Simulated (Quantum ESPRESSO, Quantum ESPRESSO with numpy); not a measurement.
## CdSe: band edges, effective masses and transport

It takes space group F-43m (No. 216, cubic). Conventional cell: a = 6.015 Å, b = 6.015 Å, c = 6.015 Å, α = 90.00°, β = 90.00°, γ = 90.00°. Nearest to Cd lie 4 Se at 2.60 Å. Se has 4 Cd at 2.60 Å nearest. Farther neighbours and most contacts between anions are not listed.

```xyz
2
Lattice="0.0000 3.0075 3.0075 3.0075 0.0000 3.0075 3.0075 3.0075 0.0000" Properties=species:S:1:pos:R:3 pbc="T T T"
Cd    0.0000    0.0000    0.0000
Se    4.5113    4.5113    4.5113
```

```yaml
method: DFT LDA, scalar-relativistic, plane waves, GBRV ultrasoft pseudopotentials
program: Quantum ESPRESSO 7.5 and Quantum ESPRESSO with numpy post-processing
settings_of_one_run: cutoff 40 Ry, 10×10×10 k-mesh, Gaussian occupations, smearing width 0.002 Ry, SCF threshold 1.00e-11 Ry
cost: 6 runs, 2.2 min in all on 4 MPI ranks of Arm Neoverse V1, shared host (the runs of this entry)
notes: The valence top is 3-fold degenerate, so holes have several branches whose masses depend on direction. Spin–orbit coupling, left out here, would split a branch off, which lowers the hole density of states and the p-type Seebeck coefficient. Semilocal functionals usually give gaps that are too small, and light masses that are too light along with them. Spin–orbit coupling is left out, which can shift and split bands of the heavier elements.
gap: 0.365 eV, direct
valence_band_maximum: Γ
conduction_band_minimum: Γ
electron_masses_m: 0.0367, 0.0367, 0.0367
hole_masses_along_100_from_the_top_branch_down_m: 0.58, 0.58, 0.0372
hole_masses_along_111_from_the_top_branch_down_m: 1.26, 1.26, 0.035
seebeck_coefficient_at_300_k_p_type_1e19_cm_minus3_x_y_z: 383, 383, 383 µV/K
```

CdSe has a direct gap of 0.36 eV at this level, from Γ to Γ, with conductivity masses of 0.037 mₑ (from the curvature) for electrons and 0.67 mₑ (thermal average) for holes. The conduction valley is nearly isotropic.

[Launcher and loader lines and one remark on files are left out of these logs.]

[Logs are printed without paths, hosts, clocks, repeated set-up lines and the standing remarks that a program may print on its own settings, such as how far it seeks lower states.]

[Hosts, paths, dates, database ids (printed as entryN), source tags and the programs' standing remarks are cut or masked in the printed files.]
